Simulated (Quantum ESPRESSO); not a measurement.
## Energy-loss spectra of BeS at finite momentum

What would EELS show for BeS at finite q? The cell comes from an older database entry, whose edges can differ from later determinations, mostly by under a per cent.

Method: DFT, PBE, plane waves with norm-conserving potentials (PseudoDojo), scalar-relativistic, Liouville-Lanczos linear response at finite momentum transfer, in Quantum ESPRESSO 7.5.

The database entry behind the starting cell differs from later determinations by our own check (0.1 to 0.3 % short, probably kX units), so it need not match the best structure at ambient conditions.

## 1. The starting structure

Symmetry: F-43m, No. 216, cubic system. Conventional cell: a = 4.850 Å, b = 4.850 Å, c = 4.850 Å, α = 90.00°, β = 90.00°, γ = 90.00°. Nearest to S lie 4 Be at 2.10 Å. Nearest to Be lie 4 S at 2.10 Å. Farther neighbours and most contacts between anions are not listed.

## 2. Ground state

First the ground state: is it a metal or has it a gap?

This step: DFT, PBE, plane waves with norm-conserving potentials (PseudoDojo), scalar-relativistic, ground state (Quantum ESPRESSO 7.5).

Contents of scf.in:

```
&control
  calculation = 'scf'
  prefix = 'x'
  outdir = './tmp'
  pseudo_dir = './'
  verbosity = 'high'
/
&system
  ibrav = 0
  nat = 2
  ntyp = 2
  ecutwfc = 90
  occupations = 'smearing'
  smearing = 'fd'
  degauss = 0.003675
  nbnd = 9
/
&electrons
  conv_thr = 1e-09
  electron_maxstep = 100
/
ATOMIC_SPECIES
  S 1.0 S.upf
  Be 1.0 Be.upf
CELL_PARAMETERS angstrom
  0.000000000000 2.425000000000 2.425000000000
  2.425000000000 0.000000000000 2.425000000000
  2.425000000000 2.425000000000 0.000000000000
ATOMIC_POSITIONS crystal
  S 0.750000000000 0.750000000000 0.750000000000
  Be 0.000000000000 0.000000000000 0.000000000000
K_POINTS automatic
  8 8 8 0 0 0
```

Run with:

```
$ mpirun -n 4 pw.x -nk 4 -in scf.in
```

Log:

```text
for quantum simulation of materials; please cite

     using ibrav=0 with symmetry is DISCOURAGED, use correct ibrav instead

     G-vector sticks info
     --------------------
     sticks:   dense  smooth     PW     G-vecs:    dense   smooth      PW
     Sum        1039    1039    313                22219    22219    3695

     Using Slab Decomposition

     bravais-lattice index     =            0
     lattice parameter (alat)  =       6.4808  a.u.
[...]
hartree contribution      =       7.57688967 Ry
     xc contribution           =     -11.28335520 Ry
     ewald contribution        =     -30.21282779 Ry

     convergence has been achieved in   7 iterations

     XML data file, charge density, pseudopotentials, collected wavefunctions

                                        0.00s GPU  (     232 calls)

=------------------------------------------------------------------------------=
   JOB DONE.
=------------------------------------------------------------------------------=
[key lines of the parts left out:]
!    total energy              =     -50.14038836 Ry
the Fermi energy is     7.3300 ev
```

The job ended after 3.3 s (4 MPI ranks of Arm Neoverse V1, shared host; peak memory 0.06 GiB).

This step gave:

| Quantity | Value |
| --- | --- |
| total energy | -50.14 Ry |
| gap on the k-mesh | 3.114 eV |
| direct gap on the mesh | 5.664 eV |

There is a gap, 3.11 eV on this mesh (points off the mesh can give less).

## 3. Ground state with the final occupations

The ground state once more, with the occupations that the first run showed to fit.

Changes to scf.in since step 2:

```diff
@@ -12,6 +12,3 @@
   ecutwfc = 90
-  occupations = 'smearing'
-  smearing = 'fd'
-  degauss = 0.003675
-  nbnd = 9
+  occupations = 'fixed'
 /
```

Run with:

```
$ mpirun -n 4 pw.x -nk 4 -in scf.in
```

Log:

```text
[banner, memory and clock lines left out]

     using ibrav=0 with symmetry is DISCOURAGED, use correct ibrav instead

     G-vector sticks info

     bravais-lattice index     =            0
     lattice parameter (alat)  =       6.4808  a.u.
     unit-cell volume          =     192.4695 (a.u.)^3
     number of atoms/cell      =            2
     number of atomic types    =            2
     number of electrons       =        10.00
     number of Kohn-Sham states=            5
[...]
!    total energy              =     -50.14038836 Ry
     estimated scf accuracy    <          5.7E-11 Ry

     The total energy is the sum of the following terms:
     one-electron contribution =     -16.22109434 Ry
     hartree contribution      =       7.57689097 Ry
     xc contribution           =     -11.28335720 Ry
     ewald contribution        =     -30.21282779 Ry

     convergence has been achieved in  10 iterations

     XML data file, charge density, pseudopotentials, collected wavefunctions

                                        0.00s GPU  (     323 calls)
```

Run time: 3.1 s. Hardware: 4 MPI ranks; peak memory 0.06 GiB; 12 s of CPU time.

## 4. Loss function, TDDFT

The inverse dielectric function at finite momentum is what electrons and inelastic X-rays measure.

This step: DFT, PBE, plane waves with norm-conserving potentials (PseudoDojo), scalar-relativistic, Liouville-Lanczos linear response at finite momentum transfer (Quantum ESPRESSO 7.5).

Contents of eels.in:

```
&lr_input
  prefix = 'x'
  outdir = './tmp'
  restart = .false.
/
&lr_control
  calculator = 'lanczos'
  itermax = 300
  q1 = 0.16375
  q2 = 0.0
  q3 = 0.0
  approximation = 'TDDFT'
  pseudo_hermitian = .true.
/
```

Contents of spectrum.in:

```
&lr_input
  prefix = 'x'
  outdir = './tmp'
  eels = .true.
  itermax0 = 300
  itermax = 20000
  extrapolation = 'osc'
  epsil = 0.02205
  units = 1
  start = 0.0
  end = 40
  increment = 0.08
/
```

Run with:

```
$ mpirun -n 4 turbo_eels.x -nk 4 -in eels.in
$ turbo_spectrum.x -in spectrum.in
```

Log:

```text
[banner, memory and clock lines left out]

     IMPORTANT: XC functional enforced from input :
     Exchange-correlation= PBE
                           (   1   4   3   4   0   0   0)
     Any further DFT definition will be discarded

     G-vector sticks info

     I. Timrov, N. Vast, R. Gebauer, and S. Baroni,
     Electron energy loss and inelastic x-ray scattering cross sections
     from time-dependent density-functional perturbation theory
     Phys. Rev. B 88, 064301 (2013); ibid. 91, 139901 (2015).

     I. Timrov, N. Vast, R. Gebauer, and S. Baroni,
     to time-dependent density-functional perturbation theory
     Comp. Phys. Commun. 196, 460 (2015).

     O. Motornyi, N. Vast, I. Timrov, O. Baseggio, S. Baroni, and A. Dal Corso
     Electron energy loss spectroscopy of bulk gold with ultrasoft
     pseudopotentials and the Liouville-Lanczos method
     Phys. Rev. B  102, 035156 (2020).

     Using the TDDFT approximation

     Transferred momentum: q = (   0.16375   0.00000   0.00000  ) in units 2*pi/a

     G-vector sticks info

     bravais-lattice index     =            0
     lattice parameter (alat)  =       6.4808  a.u.
     unit-cell volume          =     192.4695 (a.u.)^3
     number of atoms/cell      =            2
     number of atomic types    =            2
     number of electrons       =        10.00
     number of Kohn-Sham states=            5
     kinetic-energy cutoff     =      90.0000  Ry
     charge density cutoff     =     360.0000  Ry
     Exchange-correlation= PBE
                           (   1   4   3   4   0   0   0)

     celldm(1)=   6.480755  celldm(2)=   0.000000  celldm(3)=   0.000000
     celldm(4)=   0.000000  celldm(5)=   0.000000  celldm(6)=   0.000000

     crystal axes: (cart. coord. in units of alat)
               a(1) = (   0.000000   0.707107   0.707107 )
               a(2) = (   0.707107   0.000000   0.707107 )
               a(3) = (   0.707107   0.707107   0.000000 )

     reciprocal axes: (cart. coord. in units 2 pi/alat)
               b(1) = ( -0.707107  0.707107  0.707107 )
               b(2) = (  0.707107 -0.707107  0.707107 )
               b(3) = (  0.707107  0.707107 -0.707107 )

     ./S.upf
     Pseudo is Norm-conserving + core correction, Zval =  6.0
     Generated using ONCVPSP code by D. R. Hamann
     Using radial grid of 1146 points,  6 beta functions with:
                l(1) =   0
                l(2) =   0
                l(3) =   1
                l(4) =   1
                l(5) =   2
                l(6) =   2

     ./Be.upf
     Pseudo is Norm-conserving, Zval =  4.0
     Generated using ONCVPSP code by D. R. Hamann
     Using radial grid of 1358 points,  4 beta functions with:
                l(1) =   0
                l(2) =   0
                l(3) =   1
                l(4) =   1

     atomic species   valence    mass     pseudopotential
     S                 6.00     1.00000     S ( 1.00)
     Be                4.00     1.00000     Be( 1.00)

     24 Sym. Ops. (no inversion) found

   Cartesian axes

     site n.     atom                  positions (alat units)
         1        S      tau(   1) = (   1.0606602   1.0606602   1.0606602  )
         2        Be     tau(   2) = (   0.0000000   0.0000000   0.0000000  )

     number of k points=   328

     Number of k-points >= 100: set verbosity='high' to print them.

     Dense  grid:    22219 G-vectors     FFT dimensions: (  40,  40,  40)

     The potential is recalculated from file :

     Starting wfcs are    6 atomic wfcs

     Band Structure Calculation
     Davidson diagonalization with overlap

     ethr =  1.00E-11,  avg # of iterations = 13.7

     End of band structure calculation

     Number of k-points >= 100: set verbosity='high' to print the bands.

     highest occupied level (ev):     5.5347

     XML data file, pseudopotentials, collected wavefunctions

     bravais-lattice index     =            0
     lattice parameter (a_0)   =       6.4808  a.u.
     unit-cell volume          =     192.4695 (a.u.)^3
     number of atoms/cell      =            2
     number of atomic types    =            2
     kinetic-energy cut-off    =      90.0000  Ry
     charge density cut-off    =     360.0000  Ry
     Exchange-correlation= PBE
                           (   1   4   3   4   0   0   0)

     celldm(1)=    6.48076  celldm(2)=    0.00000  celldm(3)=    0.00000
     celldm(4)=    0.00000  celldm(5)=    0.00000  celldm(6)=    0.00000

     crystal axes: (cart. coord. in units of a_0)
               a(1) = (  0.0000  0.7071  0.7071 )
               a(2) = (  0.7071  0.0000  0.7071 )
               a(3) = (  0.7071  0.7071  0.0000 )

     reciprocal axes: (cart. coord. in units 2 pi/a_0)
               b(1) = ( -0.7071  0.7071  0.7071 )
               b(2) = (  0.7071 -0.7071  0.7071 )
               b(3) = (  0.7071  0.7071 -0.7071 )

     Atoms inside the unit cell:

   Cartesian axes

     site n.  atom      mass           positions (a_0 units)
        1     S       1.0000   tau( 1) = (    1.06066    1.06066    1.06066  )
        2     Be      1.0000   tau( 2) = (    0.00000    0.00000    0.00000  )

      4 Sym.Ops. (no q -> -q+G )

                                    s                        frac. trans.

      isym =  1     identity

 cryst.   s( 1) = (     1          0          0      )
                  (     0          1          0      )
                  (     0          0          1      )

 cart.    s( 1) = (  1.0000000 -0.0000000  0.0000000 )
                  ( -0.0000000  1.0000000  0.0000000 )
                  ( -0.0000000  0.0000000  1.0000000 )

 cryst.   s( 2) = (    -1          0          0      )
                  (    -1          0          1      )
                  (    -1          1          0      )

 cart.    s( 2) = (  1.0000000  0.0000000 -0.0000000 )
                  ( -0.0000000 -1.0000000 -0.0000000 )
                  ( -0.0000000 -0.0000000 -1.0000000 )

 cryst.   s( 3) = (    -1          0          0      )
                  (    -1          1          0      )
                  (    -1          0          1      )

 cart.    s( 3) = (  1.0000000 -0.0000000  0.0000000 )
                  ( -0.0000000 -0.0000000 -1.0000000 )
                  ( -0.0000000 -1.0000000 -0.0000000 )

 cryst.   s( 4) = (     1          0          0      )
                  (     0          0          1      )
                  (     0          1          0      )

 cart.    s( 4) = (  1.0000000  0.0000000 -0.0000000 )
                  ( -0.0000000  0.0000000  1.0000000 )
                  ( -0.0000000  1.0000000  0.0000000 )

     G cutoff =  382.9958  (  22219 G-vectors)     FFT grid: ( 40, 40, 40)
     number of k points=   328
                       cart. coord. in units 2pi/a_0
        k(    1) = (   0.0000000   0.0000000   0.0000000), wk =   0.0039062
        k(    2) = (   0.1637500   0.0000000   0.0000000), wk =   0.0000000
        k(    3) = (   0.0883883   0.0883883  -0.0883883), wk =   0.0078125
        k(    4) = (   0.2521383   0.0883883  -0.0883883), wk =   0.0000000
        k(    5) = (   0.1767767   0.1767767  -0.1767767), wk =   0.0078125
        k(    6) = (   0.3405267   0.1767767  -0.1767767), wk =   0.0000000
        k(    7) = (   0.2651650   0.2651650  -0.2651650), wk =   0.0078125
        k(    8) = (   0.4289150   0.2651650  -0.2651650), wk =   0.0000000
        k(    9) = (  -0.3535534  -0.3535534   0.3535534), wk =   0.0078125
        k(   10) = (  -0.1898034  -0.3535534   0.3535534), wk =   0.0000000
        k(   11) = (   0.1767767   0.0000000   0.0000000), wk =   0.0039062
        k(   12) = (   0.3405267   0.0000000   0.0000000), wk =   0.0000000
        k(   13) = (   0.2651650   0.0883883  -0.0883883), wk =   0.0078125
        k(   14) = (   0.4289150   0.0883883  -0.0883883), wk =   0.0000000
        k(   15) = (   0.3535534   0.1767767  -0.1767767), wk =   0.0078125
        k(   16) = (   0.5173034   0.1767767  -0.1767767), wk =   0.0000000
[...]
k(  321) = (   0.1767767  -0.0000000  -0.7071068), wk =   0.0078125
        k(  322) = (   0.3405267  -0.0000000  -0.7071068), wk =   0.0000000
        k(  323) = (  -0.1767767  -0.0000000   0.7071068), wk =   0.0078125
        k(  324) = (  -0.0130267  -0.0000000   0.7071068), wk =   0.0000000
        k(  325) = (  -0.0000000  -0.7071068   0.1767767), wk =   0.0156250
        k(  326) = (   0.1637500  -0.7071068   0.1767767), wk =   0.0000000
        k(  327) = (   0.3535534  -0.0000000  -0.7071068), wk =   0.0078125
        k(  328) = (   0.5173034  -0.0000000  -0.7071068), wk =   0.0000000

     ./S.upf
     Pseudo is Norm-conserving + core correction, Zval =  6.0
     Generated using ONCVPSP code by D. R. Hamann
     Using radial grid of 1146 points,  6 beta functions with:
                l(1) =   0
                l(2) =   0
                l(3) =   1
                l(4) =   1
                l(5) =   2
                l(6) =   2

     ./Be.upf
     Pseudo is Norm-conserving, Zval =  4.0
     Generated using ONCVPSP code by D. R. Hamann
     Using radial grid of 1358 points,  4 beta functions with:
                l(1) =   0
                l(2) =   0
                l(3) =   1
                l(4) =   1

     LANCZOS LINEAR-RESPONSE SPECTRUM CALCULATION

     Using the pseudo-Hermitian Lanczos algorithm

     Number of Lanczos iterations =    300

     Lanczos iteration:      1
     alpha(00000001)=  0.000000
     beta (00000001)=  0.356822
     gamma(00000001)=  0.356822
     z1=       1  0.000000000000000E+00  0.000000000000000E+00

     Lanczos iteration:      2
     alpha(00000002)=  0.000000
     beta (00000002)=  9.089228
     gamma(00000002)=  9.089228
     z1=       1  0.392576748115792E-01  0.591847944770367E-18

     Lanczos iteration:      3
     alpha(00000003)=  0.000000
     beta (00000003)= 24.756806
     gamma(00000003)= 24.756806
     z1=       1  0.000000000000000E+00  0.000000000000000E+00

     Lanczos iteration:      4
     alpha(00000004)=  0.000000
     beta (00000004)= 31.801098
     gamma(00000004)= 31.801098
     z1=       1 -0.305616689424497E-01  0.123984257816398E-14

     Lanczos iteration:      5
     alpha(00000005)=  0.000000
     beta (00000005)= 49.939004
     gamma(00000005)= 49.939004
     z1=       1  0.000000000000000E+00  0.000000000000000E+00

     Lanczos iteration:      6
     alpha(00000006)=  0.000000
     beta (00000006)= 55.276224
     gamma(00000006)= 55.276224
     z1=       1  0.276107740381634E-01 -0.164210632512822E-14

     Lanczos iteration:      7
     alpha(00000007)=  0.000000
     beta (00000007)= 48.852776
     gamma(00000007)= 48.852776
     z1=       1  0.000000000000000E+00  0.000000000000000E+00

     Lanczos iteration:      8
     alpha(00000008)=  0.000000
     beta (00000008)= 40.822300
     gamma(00000008)= 40.822300
     z1=       1 -0.330423069028215E-01  0.279842522767727E-14

     Lanczos iteration:      9
     alpha(00000009)=  0.000000
     beta (00000009)= 49.446314
     gamma(00000009)= 49.446314
     z1=       1  0.000000000000000E+00  0.000000000000000E+00

     Lanczos iteration:     10
     alpha(00000010)=  0.000000
     beta (00000010)= 51.496610
     gamma(00000010)= 51.496610
     z1=       1  0.317267544597650E-01 -0.327315432576449E-14

[... 280 further cycles ...]
     Lanczos iteration:    291
     alpha(00000291)=  0.000000
     beta (00000291)= 47.701227
     gamma(00000291)= 47.701227
     z1=       1  0.000000000000000E+00  0.000000000000000E+00

     Lanczos iteration:    292
     alpha(00000292)=  0.000000
     beta (00000292)= 48.984429
     gamma(00000292)= 48.984429
     z1=       1 -0.301002530224300E-02 -0.706781231847933E-14

     Lanczos iteration:    293
     alpha(00000293)=  0.000000
     beta (00000293)= 47.788260
     gamma(00000293)= 47.788260
     z1=       1  0.000000000000000E+00  0.000000000000000E+00

     Lanczos iteration:    294
     alpha(00000294)=  0.000000
     beta (00000294)= 48.618208
     gamma(00000294)= 48.618208
     z1=       1  0.295864183886456E-02  0.680399204859572E-14

     Lanczos iteration:    295
     alpha(00000295)=  0.000000
     beta (00000295)= 48.012547
     gamma(00000295)= 48.012547
     z1=       1  0.000000000000000E+00  0.000000000000000E+00

     Lanczos iteration:    296
     alpha(00000296)=  0.000000
     beta (00000296)= 48.451825
     gamma(00000296)= 48.451825
     z1=       1 -0.293181779860943E-02 -0.659095818016358E-14

     Lanczos iteration:    297
     alpha(00000297)=  0.000000
     beta (00000297)= 48.016377
     gamma(00000297)= 48.016377
     z1=       1  0.000000000000000E+00  0.000000000000000E+00

     Lanczos iteration:    298
     alpha(00000298)=  0.000000
     beta (00000298)= 48.574103
     gamma(00000298)= 48.574103
     z1=       1  0.289815464150362E-02  0.635758874473376E-14

     Lanczos iteration:    299
     alpha(00000299)=  0.000000
     beta (00000299)= 48.106472
     gamma(00000299)= 48.106472
     z1=       1  0.000000000000000E+00  0.000000000000000E+00

     Lanczos iteration:    300
     alpha(00000300)=  0.000000
     beta (00000300)= 48.421038
     gamma(00000300)= 48.421038
     z1=       1 -0.287932667809204E-02 -0.615302859390595E-14
     End of Lanczos iterations

     Finished linear response calculation...

                                        0.00s GPU  (     150 calls)
                                        0.00s GPU  (    6150 calls)

     US routines

     EELS routines
                                        0.00s GPU  (     150 calls)
```

Elapsed: 2.5 min, on 4 MPI ranks; peak memory 0.16 GiB.

This step gave:

* f-sum rule violated by: 32.82 %
* centre of weight of the strongest loss peak in the window: 21.04 eV

(Part 1 of 2 ends here.)

[Machine, clock, banner and «Message from routine» lines are left out of the logs.]

[Logs are printed without paths, hosts, clocks, repeated set-up lines and the standing remarks that a program may print on its own settings, such as how far it seeks lower states.]

[Hosts, paths, dates, database ids (printed as entryN), source tags and the programs' standing remarks are cut or masked in the printed files.]
